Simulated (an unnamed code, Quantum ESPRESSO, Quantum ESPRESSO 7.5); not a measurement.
## The work function of Ta(110), 5 layers, level by level

Aim: the work function of each face of Ta(110), 5 layers, and how it moves with functional, pseudopotentials and boundary condition.

Calculated with Quantum ESPRESSO 7.5; plane-wave DFT, PBE, GBRV ultrasoft pseudopotentials (geometry and cross-check by the unnamed code with PAW datasets; geometry under PBE).

Experimental background.

For Ta (clean (110) face), “Anisotropic work function of elemental crystals” (2019, arxiv:1902.07811) quotes earlier work: work function (clean (110) face) 4.74 eV.

Most raw output is cut from this account.

### 1. Set-up

The cell holds 5 atoms: 5 Ta. Its edges and angles: a = 2.867 Å, b = 2.867 Å, c = 25.362 Å, α = 90.0°, β = 90.0°, γ = 70.5°. It derives from Ta. Vacuum lies along c.

### 2. Relaxation with the unnamed code

The geometry comes first, from a plane-wave PAW code, so that the later runs on this slab share one structure.

Contents of input.yaml:

```yaml
crystal:
  lattice:
    - [2.3405234457, -1.655, 0.0]
    - [2.3405234457, 1.655, 0.0]
    - [0.0, 0.0, 25.3620937829]
  atoms:
    - { symbol: Ta, position: [0.0, 0.0, 0.3154313705] }
    - { symbol: Ta, position: [0.5, 0.5, 0.4077156852] }
    - { symbol: Ta, position: [0.0, 0.0, 0.5] }
    - { symbol: Ta, position: [0.5, 0.5, 0.5922843148] }
    - { symbol: Ta, position: [0.0, 0.0, 0.6845686295] }
kpoints:
  mp_grid: { grid: [10, 10, 1] }
hamiltonian:
  xc: pbe
scf:
  occupations: { method: fermi_dirac, width: 0.1 }
  convergence: { dr2_threshold: 1.0e-08 }
efield:
  axis: 3
  dipole_correction: true
  ramp_position: 0.97
  ramp_width: 0.04
relax:
  f_tol: 0.01
  constraints: [{ sites: [2] }]
output:
  write_potential: true
  write_density: true
  volumetric_format: npy
```

On the command line:

```sh
$ dft run input.yaml --threads 4 --pin off --max-ram 8192MiB --backend cpu --events-out ev --progress --plain --runs-dir out
```

Wall time 18 s (4 threads of Arm Neoverse V2, shared host); peak memory 0.54 GiB; 69 s of CPU time.

The steps of the relaxation:

| step | energy less that of the first step (eV) | largest force component (eV/Å) |
| --- | --- | --- |
| 1 | 0.0000 | 0.4739 |
| 2 | 0.0942 | 1.1039 |
| 3 | -0.0413 | 0.0411 |
| 4 | -0.0415 | 0.0034 |

Relaxation step 2 was tried and not accepted.

The atoms that moved most (Å):

| atom | dx | dy | dz | length |
| --- | --- | --- | --- | --- |
| Ta1 | 0.000 | 0.000 | 0.072 | 0.072 |
| Ta5 | 0.000 | 0.000 | -0.072 | 0.072 |
| Ta2 | 0.000 | 0.000 | -0.019 | 0.019 |
| Ta4 | 0.000 | 0.000 | 0.019 | 0.019 |

The relaxed structure:

```cif
data_structure
_symmetry_space_group_name_H-M 'P 1'
_symmetry_Int_Tables_number 1
_cell_length_a 2.8665
_cell_length_b 2.8665
_cell_length_c 25.3621
_cell_angle_alpha 90.000
_cell_angle_beta 90.000
_cell_angle_gamma 70.529
_cell_volume 196.48
loop_
_atom_site_label
_atom_site_type_symbol
_atom_site_fract_x
_atom_site_fract_y
_atom_site_fract_z
_atom_site_occupancy
Ta1 Ta 0.00000 0.00000 0.31825 1
Ta2 Ta 0.50000 0.50000 0.40698 1
Ta3 Ta 0.00000 0.00000 0.50000 1
Ta4 Ta 0.50000 0.50000 0.59302 1
Ta5 Ta 0.00000 0.00000 0.68175 1
```

The relaxation lowers the energy by 8 meV an atom. Held were the atoms numbered 3; the forces quoted are those on the free ones.

Numbers from this step:

* free energy: -49659.0674 eV
* energy at zero smearing: -49658.9560 eV
* smearing term TS: 0.2228 eV
* Fermi energy: 6.156 eV
* symmetry operations: 4
* work function of the upper face: 4.742 eV
* work function of the lower face: 4.742 eV
* dipole along the normal: 6.24e-7 e·Å

### 3. Self-consistent run

One self-consistent run gives the Fermi level and the density from which pp.x builds the potential.

Level of this step: plane-wave DFT, PBE, GBRV ultrasoft pseudopotentials (Quantum ESPRESSO 7.5).

Contents of scf.in:

```
&control
  prefix = 'scf'
  outdir = './out'
  pseudo_dir = './pseudo'
  calculation = 'scf'
  tprnfor = .true.
/
&system
  ibrav = 0
  nat = 5
  ntyp = 1
  ecutwfc = 40
  ecutrho = 200
  occupations = 'smearing'
  smearing = 'mv'
  degauss = 0.02
/
&electrons
  conv_thr = 1e-07
  mixing_beta = 0.4
  electron_maxstep = 120
  mixing_mode = 'local-TF'
/
ATOMIC_SPECIES
  Ta  180.9479  ta_pbe_v1.uspp.F.UPF
CELL_PARAMETERS angstrom
  2.34052344570000 -1.65500000000000 0.00000000000000
  2.34052344570000 1.65500000000000 0.00000000000000
  0.00000000000000 0.00000000000000 25.36209378290000
ATOMIC_POSITIONS crystal
  Ta  -0.000000000000 -0.000000000000 0.318252509839
  Ta  0.500000000000 0.500000000000 0.406981886804
  Ta  0.000000000000 0.000000000000 0.500000000000
  Ta  0.500000000000 0.500000000000 0.593018104240
  Ta  0.000000000000 0.000000000000 0.681747536348
K_POINTS automatic
  10 10 1 0 0 0
```

On the command line:

```sh
$ OMP_NUM_THREADS=1 mpirun -n 4 pw.x -nk 4 -in scf.in > scf.out
```

Read from the output:

| Property | Result |
| --- | --- |
| free energy | -9649.5097 eV |
| Fermi energy | 6.123 eV |

The run needed 16 iterations to bring the estimated error under 1e-07 Ry; the largest force on any atom, held or free, is 0.05 eV/Å.

### 4. Electrostatic potential

The vacuum level is read from the electrostatic potential (plot_num = 11), averaged over planes.

Contents of pot.in:

```
&inputpp
  prefix = 'scf'
  outdir = './out'
  filplot = 'pot.dat'
  plot_num = 11
/
```

On the command line:

```sh
$ OMP_NUM_THREADS=1 mpirun -n 4 pp.x -in pot.in > pot.out
```

Read from the output:

- work function of the upper face: 4.775 eV
- slope of the potential above: 9.02e-4 eV/Å
- upper vacuum line continued to the top atoms, over the Fermi level: 4.770 eV
- work function of the lower face: 4.775 eV
- slope of the potential below: -6.47e-4 eV/Å
- lower vacuum line continued to the bottom atoms, over the Fermi level: 4.771 eV

The potential energy, planar mean oscillates, so the rows of the table below give means over windows of 2.35 Å about each position, cut where the curve ends. Its maxima inside the range that stand out by 2 % of the span (Å: eV): 9.2: -2.10, 11.5: -1.14, 13.9: -1.14, 16.2: -2.10. Its minima: 7.9: -7.93, 10.3: -7.72, 12.7: -7.59, 15.0: -7.72, 17.5: -7.93.

Electrostatic potential energy of an electron; zero at the Fermi level. Potential energy, planar mean against z; means over each step:

| z (Å) | potential energy, planar mean (eV) |
| --- | --- |
| 1.18 | 4.78 |
| 3.53 | 4.77 |
| 5.88 | 3.59 |
| 8.23 | -5.65 |
| 10.58 | -5.34 |
| 12.93 | -5.26 |
| 15.28 | -5.54 |
| 17.63 | -4.90 |
| 19.98 | 4.38 |
| 22.33 | 4.77 |
| 24.68 | 4.78 |

Electrostatic potential energy in the ca plane at fractional y = 0.000, with atoms of Ta within 0.2 Å of it. With pseudopotentials it is smooth inside the atoms' cores, unlike the true potential.

Ten even steps from '0' (-17 eV) to '9' (5 eV), each cell a mean:
```
97401530378888730352047888862044005899999999
98620001577778751000268777874000036899999999
98753225787667875223688766787422368999999999
99876567887667887666888766788766678999999999
99865446887667886445788766787644578999999999
98731002677777863001378777775200147899999999
97500310478788740131057878873022015899999999
87403740278888720473047888861167104899999999
```
Columns run along c (16.0 Å, from fractional 0.25 to 0.88 of the cell; values clipped at the 3rd and 97th percentile), rows up along a (2.9 Å). Atoms in or near the plane, at fractional coordinates: Ta at (0.32, 0.00), Ta at (0.50, 0.00), Ta at (0.68, 0.00).

The vacuum is flat to 0.9 meV/Å, so its level is well defined. Inside the slab the curve depends on the local part of the pseudopotentials; only the vacuum level has a meaning of its own.

### 5. Planar and running averages

average.x takes the planar mean and smooths it over a window of one repeat.

Contents of avg.in:

```
1
pot.dat
1.0
433
3
4.4229483007
```

On the command line:

```sh
$ OMP_NUM_THREADS=1 average.x < avg.in > avg.out
```

Read from the output:

| Property | Result |
| --- | --- |
| average.x's running mean inside the slab, on the run's own zero | 0.8465 eV |
| mean potential by an exact Fourier window inside the slab, on the run's own zero | 0.8479 eV |

The potential energy (planar mean) oscillates, so the rows of the table below give means over windows of 2.28 Å about each position, cut where the curve ends. Its maxima inside the range that stand out by 2 % of the span (Å: eV): 9.2: -2.06, 11.5: -1.15, 13.9: -1.15, 16.2: -2.06. Its minima: 7.8: -7.93, 10.3: -7.71, 12.7: -7.59, 15.0: -7.72, 17.5: -7.93.

Electrostatic potential energy of an electron; zero at the Fermi level; window 2.3405 Å. Table of potential energy by z; means over each step:

| z (Å) | planar mean (eV) | running mean (eV) |
| --- | --- | --- |
| 1.14 | 4.78 | 4.78 |
| 3.42 | 4.77 | 4.77 |
| 5.70 | 4.01 | 3.25 |
| 7.98 | -5.55 | -4.66 |
| 10.26 | -5.55 | -5.50 |
| 12.54 | -5.37 | -5.26 |
| 14.82 | -5.43 | -5.44 |
| 17.10 | -5.77 | -5.17 |
| 19.38 | 3.35 | 2.47 |
| 21.66 | 4.77 | 4.76 |
| 23.94 | 4.78 | 4.78 |

Where the running mean is not flat inside, average.x's window, rounded to the grid, doesn't match the spacings there.

### 6. Density by pp.x

plot_num = 0 writes the valence density.

Contents of rho.in:

```
&inputpp
  prefix = 'scf'
  outdir = './out'
  filplot = 'rho.dat'
  plot_num = 0
/
```

On the command line:

```sh
$ OMP_NUM_THREADS=1 mpirun -n 4 pp.x -in rho.in > rho.out
```

This step gave:

```
electrons by integration : 65.00 e
```

Mean over planes. The valence density, planar mean by z:

z (Å), valence density, planar mean (e/Å³) and a bar:
```
      3.5       0.00 
      4.0       0.00 
      4.5       0.00 
      5.0       0.00 
      5.5       0.01 
      6.0       0.02 
      6.5       0.05 #
      7.0       0.14 ####
      7.5       0.68 #################
      8.0       1.14 #############################
      8.5       0.99 #########################
      9.0       0.34 #########
      9.5       0.39 ##########
     10.0       1.13 #############################
     10.5       1.16 ##############################
     11.0       0.53 ##############
     11.5       0.27 #######
     12.0       0.52 #############
     12.5       1.16 ##############################
     13.0       1.12 #############################
     13.5       0.37 #########
     14.0       0.28 #######
     14.5       0.77 ####################
     15.0       1.12 #############################
     15.5       0.94 ########################
     16.0       0.33 ########
     16.5       0.42 ###########
     17.0       1.16 ##############################
     17.5       1.17 ##############################
     18.0       0.43 ###########
     18.5       0.10 ###
     19.0       0.04 #
     19.5       0.01 
     20.0       0.00 
     20.5       0.00 
     21.0       0.00 
     21.5       0.00 
     22.0       0.00
```

Valence density in the ca plane at fractional y = 0.000, with atoms of Ta within 0.2 Å of it. It is the smooth field of the valence electrons, not physical close to the nuclei.

Values in e/Å³, 5 rows by 16 columns, each cell a mean:
```
0.1 2.4 2.7 0.3 0.2 0.5 3.4 1.6 0.2 0.3 1.6 3.4 0.4 0.0 0.0 0.0
0.1 0.5 0.7 0.3 0.3 0.3 0.8 0.4 0.3 0.3 0.4 0.8 0.1 0.0 0.0 0.0
0.1 0.2 0.3 0.3 0.3 0.2 0.3 0.3 0.3 0.3 0.3 0.3 0.1 0.0 0.0 0.0
0.1 1.1 1.4 0.3 0.3 0.3 1.8 0.6 0.3 0.3 0.7 1.8 0.2 0.0 0.0 0.0
0.1 2.4 2.2 0.3 0.2 0.6 2.3 2.0 0.2 0.3 2.0 2.4 0.5 0.0 0.0 0.0
```
Columns run along c (16.0 Å, from fractional 0.25 to 0.88 of the cell), rows up along a (2.9 Å). Atoms in or near the plane, at fractional coordinates: Ta at (0.32, 0.00), Ta at (0.50, 0.00), Ta at (0.68, 0.00).

The density integrates to 65.000 electrons, as the 65 of the input ask.

### 7. Projected density of states

projwfc.x splits the states by atom and orbital; the spilling says how much the atomic basis misses.

Contents of pdos.in:

```
&projwfc
  prefix = 'scf'
  outdir = './out'
  filpdos = 'pdos'
  Emin = -1.877
  Emax = 10.123
  DeltaE = 0.1
  ngauss = 0
  degauss = 0.01
/
```

On the command line:

```sh
$ OMP_NUM_THREADS=1 mpirun -n 4 projwfc.x -in pdos.in > pdos.out
```

This step gave:

- spilling of the projection: 8.00e-4

Projected DOS an atom over height of the atomic layer and energy from the Fermi level. Columns are the atomic layers from the bottom up.

Ten even steps from '0' (0.00 states/eV) to '9' (2.16 states/eV), each cell a mean:
```
41114
42224
52225
65656
96769
65656
78887
44444
11111
34343
45354
34343
23332
12221
01110
01110
00000
00000
00000
00000
00000
00000
```
Columns: height of the atomic layer (Å) from 8.07 to 17.3; rows upwards: energy from the Fermi level (eV) from -8.00 to 1.50.

The atomic orbitals miss 0.1 % of the occupied states; for empty states the projections can miss much more.

### 8. Ground state: open boundaries by the effective screening medium

The effective screening medium with bc1 puts vacuum on both sides and removes the images along the normal. The slab must sit about z = 0, symmetry is kept, and the .esm1 file holds the planar potential.

esm.in is the input of step 3 with these lines changed:

```diff
@@ -1,3 +1,3 @@
 &control
-  prefix = 'scf'
+  prefix = 'esm'
   outdir = './out'
@@ -16,2 +16,4 @@
   degauss = 0.02
+  assume_isolated = 'esm'
+  esm_bc = 'bc1'
 /
@@ -30,7 +32,7 @@
 ATOMIC_POSITIONS crystal
-  Ta  -0.000000000000 -0.000000000000 0.318252509839
-  Ta  0.500000000000 0.500000000000 0.406981886804
-  Ta  0.000000000000 0.000000000000 0.500000000000
-  Ta  0.500000000000 0.500000000000 0.593018104240
-  Ta  0.000000000000 0.000000000000 0.681747536348
+  Ta  -0.000000000000 -0.000000000000 -0.181747513255
+  Ta  0.500000000000 0.500000000000 -0.093018136290
+  Ta  0.000000000000 0.000000000000 -0.000000023093
+  Ta  0.500000000000 0.500000000000 0.093018081147
+  Ta  0.000000000000 0.000000000000 0.181747513255
 K_POINTS automatic
```

On the command line:

```sh
$ OMP_NUM_THREADS=1 mpirun -n 4 pw.x -nk 4 -in esm.in > esm.out
```

This step gave:

- Fermi energy: -4.774 eV
- vacuum line at the lower end of the cell, over the Fermi level: 4.773 eV
- vacuum line at the upper end of the cell, over the Fermi level: 4.774 eV

Electrostatic potential energy of an electron; zero at the Fermi level. Table of potential energy, planar mean by z:

| z (Å) | potential energy, planar mean (eV) |
| --- | --- |
| -12.5 | 4.77 |
| -12.0 | 4.77 |
| -11.5 | 4.77 |
| -11.0 | 4.77 |
| -10.5 | 4.77 |
| -10.0 | 4.77 |
| -9.5 | 4.77 |
| -9.0 | 4.77 |
| -8.5 | 4.76 |
| -8.0 | 4.75 |
| -7.5 | 4.68 |
| -7.0 | 4.48 |
| -6.5 | 3.86 |
| -6.0 | 2.00 |
| -5.5 | -3.19 |
| -5.0 | -7.69 |
| -4.5 | -7.78 |
| -4.0 | -6.13 |
| -3.5 | -2.12 |
| -3.0 | -5.76 |
| -2.5 | -7.68 |
| -2.0 | -7.40 |
| -1.5 | -3.32 |
| -1.0 | -2.00 |
| -0.5 | -6.71 |
| 0.0 | -7.58 |
| 0.5 | -6.71 |
| 1.0 | -2.00 |
| 1.5 | -3.32 |
| 2.0 | -7.40 |
| 2.5 | -7.68 |
| 3.0 | -5.75 |
| 3.5 | -2.12 |
| 4.0 | -6.13 |
| 4.5 | -7.78 |
| 5.0 | -7.69 |
| 5.5 | -3.19 |
| 6.0 | 2.00 |
| 6.5 | 3.86 |
| 7.0 | 4.48 |
| 7.5 | 4.69 |
| 8.0 | 4.75 |
| 8.5 | 4.77 |
| 9.0 | 4.77 |
| 9.5 | 4.77 |
| 10.0 | 4.77 |
| 10.5 | 4.77 |
| 11.0 | 4.77 |
| 11.5 | 4.77 |
| 12.0 | 4.77 |
| 12.5 | 4.77 |

The vacuum levels are read from the outermost 0.7 Å of the cell on either side.

The run needed 26 iterations to bring the estimated error under 1e-07 Ry; the largest force on any atom, held or free, is 0.04 eV/Å.

The upper level is 4.774 eV against 4.775 eV from the periodic run.

### 9. Self-consistent run: revPBE, GBRV ultrasoft

Next, another level on the same atoms.

Level of this step: plane-wave DFT, revPBE, GBRV ultrasoft pseudopotentials made under PBE (Quantum ESPRESSO 7.5). input_dft overrides the functional of the files.

Contents of gbrv-revpbe.in:

```
&control
  prefix = 'gbrv-revpbe'
  outdir = './out'
  pseudo_dir = './pseudo'
  calculation = 'scf'
  tprnfor = .true.
/
&system
  ibrav = 0
  nat = 5
  ntyp = 1
  ecutwfc = 40
  ecutrho = 200
  input_dft = 'revpbe'
  occupations = 'smearing'
  smearing = 'mv'
  degauss = 0.02
/
&electrons
  conv_thr = 1e-07
  mixing_beta = 0.4
  electron_maxstep = 120
  mixing_mode = 'local-TF'
/
ATOMIC_SPECIES
  Ta  180.9479  ta_pbe_v1.uspp.F.UPF
CELL_PARAMETERS angstrom
  2.34052344570000 -1.65500000000000 0.00000000000000
  2.34052344570000 1.65500000000000 0.00000000000000
  0.00000000000000 0.00000000000000 25.36209378290000
ATOMIC_POSITIONS crystal
  Ta  -0.000000000000 -0.000000000000 0.318252509839
  Ta  0.500000000000 0.500000000000 0.406981886804
  Ta  0.000000000000 0.000000000000 0.500000000000
  Ta  0.500000000000 0.500000000000 0.593018104240
  Ta  0.000000000000 0.000000000000 0.681747536348
K_POINTS automatic
  10 10 1 0 0 0
```

On the command line:

```sh
$ OMP_NUM_THREADS=1 mpirun -n 4 pw.x -nk 4 -in gbrv-revpbe.in > gbrv-revpbe.out
```

Numbers from this step:

```
free energy  : -9652.2621 eV
Fermi energy : 6.202 eV
```

### 10. Potential by pp.x

Contents of gbrv-revpbe.pot.in:

```
&inputpp
  prefix = 'gbrv-revpbe'
  outdir = './out'
  filplot = 'gbrv-revpbe.pot.dat'
  plot_num = 11
/
```

On the command line:

```sh
$ OMP_NUM_THREADS=1 mpirun -n 4 pp.x -in gbrv-revpbe.pot.in > gbrv-revpbe.pot.out
```

This step gave:

```
work function of the upper face                                       : 4.683 eV
slope of the potential above                                          : 0.001053 eV/Å
upper vacuum line continued to the top atoms, over the Fermi level    : 4.677 eV
work function of the lower face                                       : 4.683 eV
slope of the potential below                                          : -7.61e-4 eV/Å
lower vacuum line continued to the bottom atoms, over the Fermi level : 4.679 eV
```

The upper face goes from 4.775 eV (PBE, GBRV) to 4.683 eV, a change of -0.092 eV.

### 11. SCF with pw.x: PBE, SSSP efficiency

Level of this step: plane-wave DFT, PBE, SSSP efficiency pseudopotentials (Quantum ESPRESSO 7.5).

sssp-pbe.in is the input of step 9 with these lines changed:

```diff
@@ -1,3 +1,3 @@
 &control
-  prefix = 'gbrv-revpbe'
+  prefix = 'sssp-pbe'
   outdir = './out'
@@ -11,5 +11,4 @@
   ntyp = 1
-  ecutwfc = 40
-  ecutrho = 200
-  input_dft = 'revpbe'
+  ecutwfc = 45
+  ecutrho = 360
   occupations = 'smearing'
@@ -25,3 +24,3 @@
 ATOMIC_SPECIES
-  Ta  180.9479  ta_pbe_v1.uspp.F.UPF
+  Ta  180.9479  Ta_pbe_v1.uspp.F.UPF
 CELL_PARAMETERS angstrom
```

On the command line:

```sh
$ OMP_NUM_THREADS=1 mpirun -n 4 pw.x -nk 4 -in sssp-pbe.in > sssp-pbe.out
```

Read from the output:

* free energy: -9649.6547 eV
* Fermi energy: 6.125 eV

### 12. Electrostatic potential

Contents of sssp-pbe.pot.in:

```
&inputpp
  prefix = 'sssp-pbe'
  outdir = './out'
  filplot = 'sssp-pbe.pot.dat'
  plot_num = 11
/
```

On the command line:

```sh
$ OMP_NUM_THREADS=1 mpirun -n 4 pp.x -in sssp-pbe.pot.in > sssp-pbe.pot.out
```

Numbers from this step:

* work function of the upper face: 4.770 eV
* slope of the potential above: 8.20e-4 eV/Å
* upper vacuum line continued to the top atoms, over the Fermi level: 4.766 eV
* work function of the lower face: 4.770 eV
* slope of the potential below: -5.65e-4 eV/Å
* lower vacuum line continued to the bottom atoms, over the Fermi level: 4.767 eV

The upper face goes from 4.775 eV (PBE, GBRV) to 4.770 eV, a change of -0.005 eV; the files are those of the first run, so only the cutoffs change.

(Continued in part 2 of 2.)

[Logs are printed without paths, hosts, clocks, repeated set-up lines and the standing remarks that a program may print on its own settings, such as how far it seeks lower states.]

[Hosts, paths, dates, database ids (printed as entryN), source tags and the programs' standing remarks are cut or masked in the printed files.]

[Maps of the electrostatic potential energy from the unnamed code leave out the sawtooth potential of an applied field or a dipole correction, so their vacuum need not be flat; planar profiles and work functions include it.]
